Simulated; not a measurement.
Entries from a set of simulations; values are calculated unless marked as measured.

```json
{"subject": "Electron–phonon scattering in ScGa3 (Pm-3m)", "lattice_ang": [[4.0522, -0.0, -0.0], [-0.0, 4.0522, -0.0], [-0.0, -0.0, 4.0522]], "atoms": [["Sc", 1.0, 0.0, 0.0], ["Ga", 0.0, 0.5, 0.5], ["Ga", 0.5, 1.0, 0.5], ["Ga", 0.5, 0.5, 1.0]], "method": "DFT PBEsol, scalar-relativistic, plane waves, PAW", "program": "unnamed code", "settings_of_one_run": "cutoff 420 eV, 8×8×8 k-mesh, Methfessel-Paxton occupations, smearing width 0.2 eV, 12×12×12 scattering mesh, 2×2×2 q-mesh", "cost": "6 runs, 5.4 min in all on 8 threads of Arm Neoverse V1, shared host (the runs of this entry)", "notes": "The resistivity is not converged: the component that moves most changes by 31 % between the two finest meshes at 300 K. In the run quoted no mode is imaginary at the wavevectors of the 2×2×2 mesh; another run of the session found or stopped at an imaginary mode. A coarser run stopped at an imaginary mode, so the soft modes hang on the meshes. Only scattering by harmonic phonons counts; impurities, grain boundaries and thermal expansion are left out.", "results": {"run": "PBEsol, q 2×2×2, k 8×8×8, scattering 12×12×12", "coupling_constant_lambda": "0.446", "log_mean_phonon_energy_omega_log": "17.0 meV", "states_at_the_fermi_level": "0.789 states/eV/spin/cell", "resistivity_at_300_k": "10.8 μΩ cm", "drude_plasma_energy": "6.91 eV", "resistivity_times_mean_free_path": "9.61 × 10⁻¹⁶ Ω m²", "hall_coefficient_at_300_k": "-26 × 10⁻¹¹ m³/C", "change_between_its_two_finest_scattering_meshes": "λ 16 %, resistivity at 300 K 31 %", "time_of_that_run": "2.8 min"}}
```

[Logs are printed without paths, hosts, clocks, repeated set-up lines and the standing remarks that a program may print on its own settings, such as how far it seeks lower states.]

[Hosts, paths, dates, database ids (printed as entryN), source tags and the programs' standing remarks are cut or masked in the printed files.]
